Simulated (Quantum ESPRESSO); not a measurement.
# Angle-resolved view of the (111) face of fcc Pb (6-atom slab), part 5 of 5

Wanted: the bands by layer, the work function or ionisation potential, and valence spectra of the (111) face of fcc Pb (6-atom slab). Spin–orbit coupling is left out of the bands unless a step names it.

Quantum ESPRESSO 7.5; DFT, PBEsol, plane waves, ultrasoft GBRV pseudopotentials, scalar-relativistic.

So far, work function, upper face (eV): step 5 (planar potential and vacuum level) 3.91.

## (6) Bands by layer (continued)

A(k,E), middle over k along the path and E. Zero: Fermi level.

Ten even steps from '_' (0.00 eV⁻¹) to '@' (1.11 eV⁻¹), each cell a mean:
```
==**==..::++--::----__________::..::--==::::--==--..::..::==
==....::==------==..__________..--....::++++::::::--..::::==
::......::::::::--______________----..____========--++--==::
__....--::::..==....____________..::::::....::--==++----..__
____----++--====::......::......::--....____..::--==::....__
__::==++..::==--__________________----....__..::::==++....__
------..::====______________________==--::__..______--==..--
----....----::........________........::::::__________++++--
**--::++==::________..........______..::::::__________..==**
::++**======::..____________________::--::....________....::
====::++++--..__..______________..____==--....::::::--++##==
%%##**==____..::____..........____..::..--==--::--==++==--%%
__..__________..::..____________::::____..::======--..::--..
__________________::::::::::::::__________::........--::____
________________________....________________::----::..______
____________________________________________________________
____________________________________________________________
____________________________________________________________
____________________________________________________________
__..::..____________________________________..............__
@@**--::::::__________________________..::::::::::----==**@@
--++--::....::..__________________..::......::----==++##**--
```
Columns: k along the path (Å⁻¹) from 0 to 2.83; rows upwards: E (eV) from -7.7 to 3.18.

Peaks of A(k,E) at the labelled points: for each region the eleven nearest the zero at most, each over 6 % of that point's highest, and the highest may be left out; weight and spread sum the levels within three half widths or 0.3 eV, so near peaks share levels. Peaks of the spectral function, the first 40 of 72 rows:

| point | weight on | E (eV) | A (1/eV) | weight near the peak | rms spread of levels (eV) |
| --- | --- | --- | --- | --- | --- |
| K | total | -7.14 | 15.24 | 6 | 0.059 |
| K | total | -2.44 | 10.02 | 3 | 0.004 |
| K | total | -2.02 | 7.676 | 3 | 0.093 |
| K | total | -1.08 | 7.986 | 3 | 0.059 |
| K | total | -0.22 | 8.301 | 3 | 0.046 |
| K | total | 2.3 | 6.981 | 3 | 0.106 |
| K | total | 2.5 | 4.461 | 3 | 0.106 |
| K | total | 3.16 | 6.494 | 2 | 0 |
| K | top | -7.04 | 3.07 | 1.003 | 0.03 |
| K | top | -2.44 | 1.012 | 0.291 | 0.004 |
| K | top | -2.02 | 1.151 | 0.56 | 0.099 |
| K | top | -1.84 | 1.161 | 0.56 | 0.099 |
| K | top | -1.16 | 1.525 | 0.634 | 0.063 |
| K | top | -0.22 | 1.578 | 0.558 | 0.044 |
| K | top | 2.3 | 1.384 | 0.556 | 0.1 |
| K | top | 3.16 | 1.138 | 0.35 | 0 |
| K | middle | -7.14 | 2.774 | 0.876 | 0.006 |
| K | middle | -2.44 | 2.167 | 0.669 | 0.004 |
| K | middle | -2.02 | 0.629 | 0.2 | 0.089 |
| K | middle | -1.08 | 1.399 | 0.516 | 0.057 |
| K | middle | -0.26 | 1.047 | 0.395 | 0.049 |
| K | middle | 2.3 | 1.056 | 0.431 | 0.102 |
| K | middle | 2.5 | 0.598 | 0.431 | 0.102 |
| K | middle | 3.16 | 1.165 | 0.361 | 0 |
| Γ | total | -3.74 | 3.199 | 1 | 0 |
| Γ | total | -2.56 | 3.222 | 1 | 0 |
| Γ | total | -0.9 | 3.21 | 1 | 0 |
| Γ | total | 1.08 | 3.207 | 1 | 0 |
| Γ | total | 2.68 | 3.227 | 1 | 0 |
| Γ | top | -3.74 | 0.37 | 0.114 | 0 |
| Γ | top | -2.56 | 0.772 | 0.24 | 0 |
| Γ | top | -0.9 | 0.815 | 0.254 | 0 |
| Γ | top | 1.08 | 0.776 | 0.242 | 0 |
| Γ | top | 2.68 | 0.793 | 0.247 | 0 |
| Γ | middle | -3.74 | 0.678 | 0.213 | 0 |
| Γ | middle | -2.56 | 0.272 | 0.083 | 0 |
| Γ | middle | -0.9 | 0.454 | 0.142 | 0 |
| Γ | middle | 1.08 | 0.484 | 0.152 | 0 |
| Γ | middle | 2.68 | 0.16 | 0.049 | 0 |
| M | total | -2.92 | 5.138 | 2 | 0.056 |

States with weight above 0.08 nearest the zero at K of the zone, within the window kept, -8.0 to 3.2 eV (levels that the program groups as degenerate share a row):

| E (eV) | weight, total | weight, top | weight, middle |
| --- | --- | --- | --- |
| -2.45 | 2.00 | 0.21 | 0.32 |
| -2.44 | 1.00 | 0.08 | 0.35 |
| -2.03 | 2.00 | 0.28 | 0.14 |
| -1.83 | 1.00 | 0.28 | 0.06 |
| -1.19 | 1.00 | 0.33 | 0.15 |
| -1.07 | 2.00 | 0.30 | 0.37 |
| -0.30 | 1.00 | 0.16 | 0.21 |
| -0.20 | 2.00 | 0.40 | 0.19 |
| 2.29 | 2.00 | 0.41 | 0.31 |
| 2.51 | 1.00 | 0.15 | 0.12 |

States with weight above 0.08 nearest the zero at Γ of the zone, within the window kept, -8.0 to 3.2 eV (levels that the program groups as degenerate share a row):

| E (eV) | weight, total | weight, top | weight, middle |
| --- | --- | --- | --- |
| -3.73 | 1.00 | 0.11 | 0.21 |
| -2.56 | 1.00 | 0.24 | 0.08 |
| -0.90 | 1.00 | 0.25 | 0.14 |
| 1.08 | 1.00 | 0.24 | 0.15 |
| 2.69 | 1.00 | 0.25 | 0.05 |

States with weight above 0.08 nearest the zero at M of the zone, within the window kept, -8.0 to 3.2 eV (levels that the program groups as degenerate share a row):

| E (eV) | weight, total | weight, top | weight, middle |
| --- | --- | --- | --- |
| -2.98 | 1.00 | 0.08 | 0.19 |
| -2.87 | 1.00 | 0.28 | 0.17 |
| -2.42 | 1.00 | 0.15 | 0.08 |
| -2.20 | 1.00 | 0.21 | 0.15 |
| 0.70 | 1.00 | 0.17 | 0.21 |
| 0.87 | 1.00 | 0.16 | 0.13 |
| 1.63 | 1.00 | 0.14 | 0.15 |
| 1.81 | 1.00 | 0.27 | 0.13 |
| 2.18 | 1.00 | 0.07 | 0.23 |
| 2.48 | 1.00 | 0.18 | 0.02 |

## (7) What came out

| Property | Result |
| --- | --- |
| work function | 3.91 eV |

What this shows: The Fermi level of the (111) face of fcc Pb (6-atom slab) lies 3.91 eV below the vacuum. No level with weight over 0.3 between −3.0 and 3.0 eV at the labelled points has over 36 % of its weight in the top region and under 6 % in the middle, the test used here for a surface state; levels near these limits can still be surface states of a thicker slab. Small or evenly spaced maxima in the DOS and spectra can be ripples of the k-mesh or the slab's few quantum-well levels. Spin–orbit coupling is left out, which matters for the heavy atoms here.

Wall times in the study that this comes from, which may hold more runs than are used here (PBEsol, Pb, cutoff 544.2 eV), on shared hosts:

| program | run | atoms | k-mesh | hardware | wall time |
| --- | --- | --- | --- | --- | --- |
| Quantum ESPRESSO's pw.x | SCF | 1 | 8×8×8 | 4 MPI ranks of Intel Xeon Platinum 8488C (Sapphire Rapids) | 2.5 s |
| Quantum ESPRESSO's pw.x | relaxation of atoms | 6 | 12×12×1 | 4 MPI ranks of Intel Xeon Platinum 8488C (Sapphire Rapids) | 6.3 min |
| Quantum ESPRESSO's pw.x | SCF | 6 | 12×12×1 | 4 MPI ranks of Intel Xeon Platinum 8488C (Sapphire Rapids) | 61 s |
| Quantum ESPRESSO's pp.x and average.x | post-processing | 6 | 12×12×1 | 1 thread of Intel Xeon Platinum 8488C (Sapphire Rapids) | 2.6 s |
| Quantum ESPRESSO's pw.x | bands at fixed density | 6 | – | 4 MPI ranks of Intel Xeon Platinum 8488C (Sapphire Rapids) | 3.7 min |

Each time is that of one step. Some steps read the files of earlier runs, which need not all be listed here.

[Logs are printed without paths, hosts, clocks, repeated set-up lines and the standing remarks that a program may print on its own settings, such as how far it seeks lower states.]

[Hosts, paths, dates, database ids (printed as entryN), source tags and the programs' standing remarks are cut or masked in the printed files.]

[Maps of the electrostatic potential energy from the unnamed code leave out the sawtooth potential of an applied field or a dipole correction, so their vacuum need not be flat; work functions include it.]
